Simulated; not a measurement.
# KCrF3: orbital moments and g values

What g values does KCrF3 have, along which axes, and how far do they hang on the level of theory?

Calculated with an electronic-structure code; DFT, PBE+U, plane-wave PAW, PAW set soft_2, collinear spin, scalar-relativistic.

## Step 1: The structure

Symmetry: P4/mmm, No. 123, tetragonal system. Conventional cell: a = 4.094 Å, b = 4.094 Å, c = 4.601 Å, α = 90.00°, β = 90.00°, γ = 90.00°. Cr has 6 F at 2.05 to 2.30 Å nearest. Nearest to K lie 12 F at 2.89 to 3.08 Å. Nearest to F lie 2 Cr at 2.05 Å and 4 K at 3.08 Å. F has 2 Cr at 2.30 Å and 4 K at 2.89 Å nearest. Farther neighbours and most contacts between anions are not listed.

The structure is a relaxed one from the Materials Project, so its cell can be off by a few per cent.

The primitive cell that is run holds one Cr ion, whose images are parallel to it.

## Step 2: Spin density and spin-orbit coupling

One collinear run gives the spin density, also at the nuclei; a second pass then couples the two spin channels by spin-orbit coupling for several directions of the moment, which gives orbital moments and direction energies. U = 3.5 eV on Cr is meant to offset the tendency of semilocal functionals to spread the spin.

The input, input.yaml:

```yaml
crystal:
  lattice:
    - [4.09361, 0.0, 0.0]
    - [0.0, 4.09361, 0.0]
    - [0.0, 0.0, 4.600637]
  atoms:
    - { symbol: Cr, position: [0.0, 0.0, 0.0], spin: 4.0 }
    - { symbol: K, position: [0.5, 0.5, 0.5] }
    - { symbol: F, position: [0.5, 0.0, 0.0] }
    - { symbol: F, position: [0.0, 0.5, 0.0] }
    - { symbol: F, position: [0.0, 0.0, 0.5] }
magnetization:
  spin_polarized: true
kpoints:
  mp_grid: { grid: [5, 5, 4] }
scf:
  lower_state_search: "off"
  occupations: { method: fermi_dirac, width: 0.01 }
hamiltonian:
  xc: pbe
  hubbard: [{ species: Cr, l: d, u_eff: 3.5 }]
output:
  efg:
    contact_densities: true
    quadrupole_moments_barn: { Cr: -0.15, K: 0.0603 }
  forces: true
  eigenstates:
    nscf_kmesh: { grid: [5, 5, 4] }
    top_band: c44
    magnetocrystalline_anisotropy:
      directions:
# [... lines on directions and stored grids left out ...]
```

On the command line:

```sh
> dft run input.yaml --threads 2 --pin off --max-ram 5120MiB --backend cpu --events-out ev --progress --plain --runs-dir out
```

Numbers of over 12 decimals in the logs are rounded to 6 here.

What it wrote:

```text
[...]
Engine: dft, x86_64-unknown-linux-gnu
Pseudopotentials: kind: paw
Pseudopotential: Cr, paw, valence charge 14, recommended cutoff 420 eV (normal), Cr.paw
Pseudopotential: K, paw, valence charge 9, recommended cutoff 420 eV (normal), K.paw
Pseudopotential: F, paw, valence charge 7, recommended cutoff 420 eV (normal), F.paw
Functional definition: PBE
  parameter kappa = 0.804
  parameter beta = 0.066725
  exchange = pbe_x(kappa = kappa, mu = beta*pi^2/3)
  correlation = pbe_c(beta = beta)
Crystal: 5 atoms, lattice volume = 77.096 Å³
Basis set: ecut = 420 eV, 1511 PW (Γ), exchange–correlation on 60×60×64 points (8 copies of the dense FFT grid, shifted against one another)
Bands: 29, of which v1, the nominal top of the filled ones, is band 22 counted from 1 (21 counted from 0)
Symmetry: 16 space group operations
Space group: P4/mmm (ITA 123), of the structure as read, at distance tolerance 4.3e-5 Å
Magnetic group: BNS 123.339 (UNI 999), of the structure as read, at distance tolerance 4.3e-5 Å
k-points: 18 of 100
Non-local potential: Cr, projectors of the file, l = 0: 3, l = 1: 2, l = 2: 3, l = 3: 1
Non-local potential: K, projectors of the file, l = 0: 3, l = 1: 2, l = 2: 2
Non-local potential: F, projectors of the file, l = 0: 2, l = 1: 2, l = 2: 1
PAW form: soft (Blöchl's): semilocal exchange-correlation on the pseudo side does not see the compensation charge
PAW one-centre angular grid: Cr, 590 points (default); XC on 64 Gauss nodes
PAW one-centre angular grid: K, 110 points (default); XC on 64 Gauss nodes
PAW one-centre angular grid: F, 110 points (default); XC on 64 Gauss nodes
Initial density: superposition of atomic densities (chi_scale 0.1, normalization cell, long waves kept (reshape's long-wave potential 0.01 eV rms))
Starting moments: Σ|m| = 4 μB on 1 of 5 sites
Initial wavefunctions: pseudopotential atomic-orbital guess
Functional: x = pbe(κ = 0.804, μ = 0.219515), c = pbe(β = 0.066725)
SCF iter   1: F=—  HF=-7349.228438 eV  |F-HF|=—  |Δ(HF+E_count)|=         —  Δρ=1.40e-1 (↑1.40e-1 ↓8.15e-2)  dr2=3.03e1  dr2_m=1.31e0  M=4.000 μB ∫|m|=4.537 μB  β_m=0.30  ethr=3.10e-3  ⟨swp⟩=6.8  Hψ=4517  notcnv=0
preconditioner: auto → Resta (q_TF=auto, 2.485 Å⁻¹)  ε∞=4.8  [insulator: Δε(μ)=0.047 eV  Ē_g=12.589 eV  σ=0.010 eV  W_gap=0.83  n_scr=18 (ndim 8)  ℏωp=24.7 eV  f_vac=0.013  D(μ)=1.45/eV (n_scr^D=6)  ε∞_Penn≈4.8]
spin=Collinear: Resta preconditioning applied to the charge; magnetization (m = ρ↑ − ρ↓) channel mixes plain (no charge-response kernel on spin).
SCF iter   2: F=—  HF=-7343.356932 eV  |F-HF|=—  |Δ(HF+E_count)|=    5.87e0  Δρ=3.25e-2 (↑3.25e-2 ↓1.86e-2)  dr2=1.71e0  dr2_m=1.88e-1  M=4.000 μB ∫|m|=4.237 μB  β_m=0.30  ethr=3.10e-3  ⟨swp⟩=3.3  Hψ=2518  notcnv=0  defer=54
Mixer restart at iter 2: flushing history
spin-set hold released at iteration 2 (the charge has settled, or the pull on large starting moments outlasts its swing): the magnetisation degrees of freedom join the quasi-Newton model from the next iteration; the mixer history was flushed
SCF iter   3: F=—  HF=-7343.313623 eV  |F-HF|=—  |Δ(HF+E_count)|=   4.33e-2  Δρ=2.14e-2 (↑2.14e-2 ↓1.36e-2)  dr2=8.37e-1  dr2_m=7.82e-2  M=4.000 μB ∫|m|=4.189 μB  β_m=0.65  ethr=3.10e-3  ⟨swp⟩=2.3  Hψ=1399  notcnv=0  defer=52
SCF iter   4: F=—  HF=-7343.538324 eV  |F-HF|=—  |Δ(HF+E_count)|=   2.25e-1  Δρ=1.22e-2 (↑1.22e-2 ↓8.43e-3)  dr2=1.91e-1  dr2_m=2.11e-2  M=4.000 μB ∫|m|=4.105 μB  β_m=0.67  ethr=1.90e-3  ⟨swp⟩=3.6  Hψ=2206  notcnv=0  defer=53
SCF iter   5: F=—  HF=-7343.579121 eV  |F-HF|=—  |Δ(HF+E_count)|=   4.08e-2  Δρ=7.27e-3 (↑7.27e-3 ↓2.26e-3)  dr2=4.66e-2  dr2_m=9.09e-3  M=4.000 μB ∫|m|=4.068 μB  β_m=0.84  ethr=4.35e-4  ⟨swp⟩=2.7  Hψ=2095  notcnv=0  defer=52
SCF iter   6: F=—  HF=-7343.582404 eV  |F-HF|=—  |Δ(HF+E_count)|=   3.28e-3  Δρ=3.01e-3 (↑3.01e-3 ↓1.20e-3)  dr2=3.63e-3  dr2_m=1.51e-3  M=4.000 μB ∫|m|=4.045 μB  β_m=0.74  ethr=1.06e-4  ⟨swp⟩=3.1  Hψ=2190  notcnv=0  defer=56
SCF iter   7: F=—  HF=-7343.587596 eV  |F-HF|=—  |Δ(HF+E_count)|=   5.19e-3  Δρ=1.07e-3 (↑1.07e-3 ↓4.20e-4)  dr2=8.89e-4  dr2_m=1.92e-4  M=4.000 μB ∫|m|=4.048 μB  β_m=0.87  ethr=8.25e-6  ⟨swp⟩=2.5  Hψ=2121  notcnv=0  defer=60
SCF iter   8: F=—  HF=-7343.588372 eV  |F-HF|=—  |Δ(HF+E_count)|=   7.76e-4  Δρ=4.43e-4 (↑4.43e-4 ↓4.11e-4)  dr2=3.83e-4  dr2_m=2.26e-6  M=4.000 μB ∫|m|=4.049 μB  β_m=0.73  ethr=2.02e-6  ⟨swp⟩=2.2  Hψ=1858  notcnv=0  defer=60
SCF iter   9: F=—  HF=-7343.588281 eV  |F-HF|=—  |Δ(HF+E_count)|=   9.10e-5  Δρ=1.15e-4 (↑1.15e-4 ↓7.26e-5)  dr2=2.35e-5  dr2_m=2.46e-6  M=4.000 μB ∫|m|=4.049 μB  β_m=0.86  ethr=8.71e-7  ⟨swp⟩=2.0  Hψ=1688  notcnv=0  defer=60
SCF iter  10: F=—  HF=-7343.588285 eV  |F-HF|=—  |Δ(HF+E_count)|=   3.48e-6  Δρ=3.34e-5 (↑3.34e-5 ↓1.90e-5)  dr2=1.78e-6  dr2_m=1.62e-7  M=4.000 μB ∫|m|=4.049 μB  β_m=0.93  ethr=5.34e-8  ⟨swp⟩=2.3  Hψ=1711  notcnv=0  defer=60
SCF iter  11: F=—  HF=-7343.588286 eV  |F-HF|=—  |Δ(HF+E_count)|=   1.22e-6  Δρ=1.49e-5 (↑1.49e-5 ↓1.33e-5)  dr2=3.72e-7  dr2_m=2.14e-8  M=4.000 μB ∫|m|=4.049 μB  β_m=0.84  ethr=4.05e-9  ⟨swp⟩=2.0  Hψ=1753  notcnv=0  defer=60
iter 12 met the thresholds in force, and the SCF goes on: an eigenvalue changes by 0.24 meV, over its tolerance of 0.07 meV (output.eigenvalues, Limitations)
SCF iter  12: F=-7343.588286 eV  HF=-7343.588286 eV  |F-HF|=3.96e-8  |Δ(HF+E_count)|=   3.82e-8  Δρ=5.30e-6 (↑5.30e-6 ↓3.63e-6)  dr2=5.63e-8  dr2_m=2.24e-9  M=4.000 μB ∫|m|=4.049 μB  β_m=0.91  ethr=2.27e-10  ⟨swp⟩=13.2  Hψ=6992  notcnv=0
SCF iter  13: F=-7343.588286 eV  HF=-7343.588286 eV  |F-HF|=9.49e-10  |Δ(HF+E_count)|=   5.27e-8  Δρ=2.08e-6 (↑2.08e-6 ↓1.15e-6)  dr2=7.07e-9  dr2_m=3.20e-10  M=4.000 μB ∫|m|=4.049 μB  ethr=1.28e-10  ⟨swp⟩=5.2  Hψ=5454  notcnv=0
SCF 1 converged in 13 iterations: F = -7343.588286 eV  dr2 = 7.07e-9
  greatest PAW one-centre occupation: 1.000 electrons in one spin orbital (limit 2), on the Cr atom at site 0 (counted from 0), in its partial waves of l = 0
NSCF: frozen V_eff on 18 k-points
Magnetocrystalline anisotropy: 0 of 18 k-points coupled
Magnetocrystalline anisotropy: 18 of 18 k-points coupled
SCF converged after 13 iterations
an eigenvalue changed by more than its tolerance at an iteration that met the thresholds in force, so the SCF went on 1 time: the last check found none over its tolerance
Magnetization: 4.0000 μB (24.0000 up, 20.0000 down)
Absolute magnetization: 4.0536 μB (∫|ρ↑−ρ↓|, with the PAW one-centre terms)
Spin contamination: 0.0073 ħ² per cell (⟨S²⟩ above its minimum at these occupations)
Per-site moments (μB) at R_I (Å): [(3.178785, 0.844307), (0.00211975, 1.194030), (0.013157, 0.844307), (0.013157, 0.844307), (0.046527, 0.948881)]
Free energy (F): -7343.588286 eV
Harris-Foulkes:  -7343.588286 eV  (|F-HF|=9.49e-10)
Internal energy: -7343.588286 eV  (E = F + TS)
E sigma→0 (E₀):  -7343.588286 eV
Fermi energy:    7.059703 eV
[...]
--- Forces (eV/Å), atoms counted from 1 ---
  atom   1  Cr    -0.00000000    -0.00000000     0.00000000
  atom   2  K      0.00000000     0.00000000     0.00000000
  atom   3  F      0.00000000    -0.00000000     0.00000000
  atom   4  F      0.00000000     0.00000000     0.00000000
  atom   5  F      0.00000000    -0.00000000     0.00000000
  max |Σ_I F_I| component: 6.21e-29 eV/Å
--- PAW observables at the nuclei: V_zz in 10²¹ V/m², potentials from the cell's mean, atoms counted from 1 ---
  atom   1  Cr V_zz =   -10.814321   η = 0.0000   by run symmetry: allowed   C_q = +39.2234 MHz
            electrostatic potential = -2854.636683 V   contact ρ = 76306.498875 e/Å³   contact ρ_s (e/Å³): all electrons -3.609899, valence +3.337888
  atom   2  K  V_zz =    +0.908739   η = 0.0000   by run symmetry: allowed   C_q = +1.3250 MHz
            electrostatic potential = -2064.862727 V   contact ρ = 34766.298120 e/Å³   contact ρ_s (e/Å³): all electrons +0.004300, valence +0.005474
  atom   3  F  V_zz =    +9.550303   η = 0.0462   by run symmetry: allowed
            electrostatic potential = -736.282648 V   contact ρ = 3126.432617 e/Å³   contact ρ_s (e/Å³): all electrons +0.095706, valence +0.120233
  atom   4  F  V_zz =    +9.550303   η = 0.0462   by run symmetry: allowed
            electrostatic potential = -736.282648 V   contact ρ = 3126.432617 e/Å³   contact ρ_s (e/Å³): all electrons +0.095706, valence +0.120233
  atom   5  F  V_zz =    +4.330548   η = 0.0000   by run symmetry: allowed
            electrostatic potential = -737.432967 V   contact ρ = 3127.430959 e/Å³   contact ρ_s (e/Å³): all electrons +0.917405, valence +1.028868
--- Band table (eV; the first three rows and the last of 36) ---
[...]
Occupation matrices written to <dir>
```

Elapsed: 34 s, on 2 threads of AMD EPYC 7R43, shared host; peak memory 0.51 GiB.

The cell carries 4.00 μB, S = 2 on each ion. Cr (atom 1) has 6 F at 2.05 to 2.30 Å round it and 3.18 μB in its sphere.

Energies and orbital moments by direction:

| direction | energy (meV) | orbital moment (μB) | on atom 1 (μB) |
| --- | --- | --- | --- |
| [1 0 0] | 0.0000 | -0.0204 | -0.0212 |
| [0 1 0] | 0.0000 | -0.0204 | -0.0212 |
| [0 0 1] | -0.6687 | -0.0575 | -0.0602 |
| [1 1 0] | 0.0002 | -0.0204 | -0.0212 |
| [1 0 1] | -0.3344 | -0.0390 | -0.0407 |
| [0 1 1] | -0.3344 | -0.0390 | -0.0407 |
| [1 1 1] | -0.2229 | -0.0328 | -0.0342 |

With g(n) = 2.0023 + L(n)/S, L and S summed over the cell's ions (S = 2), fitted to a symmetric tensor and averaged over the point group, the principal values are:

| g | axis x | axis y | axis z |
| --- | --- | --- | --- |
| 1.9735 | 0.00 | 0.00 | 1.00 |
| 1.9921 | 0.00 | 1.00 | 0.00 |
| 1.9921 | 1.00 | 0.00 | 0.00 |

The direction energies per ion, fitted to a tensor and divided by S(S − 1/2), give D = -1.8 cm⁻¹ (-53.9 GHz).

Contact couplings, A_iso = (4μ₀/3h) μB g_N μN ρ_s(0)/2S, with the ion's S:

| atom | nucleus | atoms with this value | A_iso (MHz) |
| --- | --- | --- | --- |
| 5 | ¹⁹F | 1 | 142.8 |
| 1 | ⁵³Cr | 1 | 33.8 |
| 3 | ¹⁹F | 2 | 14.9 |
| 2 | ³⁹K | 1 | 0.0 |

The ion's own value rests on core polarisation and comes out too small in this program at this level.

## Step 3: The ladder

No level is known beforehand to be right for these quantities, so the functional and numerical settings are varied. All functionals run on PAW datasets made for PBE. Also left out: PBE and r2SCAN, where the gap closes (under 0.06 eV), so that a single-ion reading fails.

Times are on 2 threads of AMD EPYC 7R43, shared host.

| run | mesh | time | moment (μB) | g₁ | g₂ | g₃ | D (MHz) | A_iso ⁵³Cr (MHz) | A_iso ¹⁹F (MHz) |
| --- | --- | --- | --- | --- | --- | --- | --- | --- | --- |
| PBE+U Cr 3.5 eV | 5×5×4 | 34 s | 4.00 | 1.9735 | 1.9921 | 1.9921 | -53900 | 33.8 | 142.8 |
| PBE+U Cr 3.5 eV, smearing 0.05 eV | 5×5×4 | 39 s | 4.00 | 1.9735 | 1.9921 | 1.9921 | -53901 | 33.8 | 142.8 |
| PBEsol+U Cr 3.5 eV | 5×5×4 | 39 s | 4.00 | 1.9706 | 1.9911 | 1.9911 | -57673 | 33.7 | 139.7 |

## Step 4: Results

```yaml
spin: S = 2 on Cr (as for Cr²⁺ high-spin d⁴), 6 F at 2.05 to 2.30 Å
g: ⊥ 1.9921, ∥ 1.9735
d: -1.8 cm⁻¹ (-53.9 GHz)
a_iso_on_f_atom_5: 142.8 MHz (¹⁹F)
a_iso_on_cr_atom_1: 33.8 MHz (⁵³Cr)
a_iso_on_f_atom_3: 14.9 MHz (¹⁹F), unsettled: 6.7 to 14.9 over the runs
a_iso_on_k_atom_2: 0.0 MHz (³⁹K)
```

As a paramagnet of local spins, KCrF3 has S = 2 on each ion and g = ⊥ 1.9921, ∥ 1.9735, with D = -1.8 cm⁻¹ (-53.9 GHz) (PBE+U Cr 3.5 eV); the run puts the contact coupling on Cr at 34 MHz. The shift is negative: in a shell less than half full the orbital moment opposes the spin. D < 0: the spin prefers the main axis. The run with smearing 0.05 eV moves g by less than 0.0001. Over the levels the principal g values move by up to 0.0029. Over the levels whose D holds up it spans -1.92 cm⁻¹ (-57.7 GHz) to -1.8 cm⁻¹ (-53.9 GHz). Orbital moments are counted in the atomic spheres alone. The contact coupling of a d ion comes from core polarisation, which the runs underestimate, at times by more than half, by the functional and perhaps by the program's treatment of the core; the orbital part of the hyperfine coupling isn't included. The parallel pattern is a device, not a claim about the crystal's order. In it the couplings also hold the fields sent by neighbouring ions, which cancel in part in other patterns, so they aren't those of a dilute ion. In a concentrated magnet the direction energies also hold anisotropic exchange.

[Logs are printed without paths, hosts, clocks, repeated set-up lines and the standing remarks that a program may print on its own settings, such as how far it seeks lower states.]

[Hosts, paths, dates, database ids (printed as entryN), source tags and the programs' standing remarks are cut or masked in the printed files.]

[A later check with an all-electron program, on Mn²⁺ in one crystal, gave about the same coupling, so for Mn the shortfall against experiment is probably not the program's treatment of the core; other ions were not checked so.]
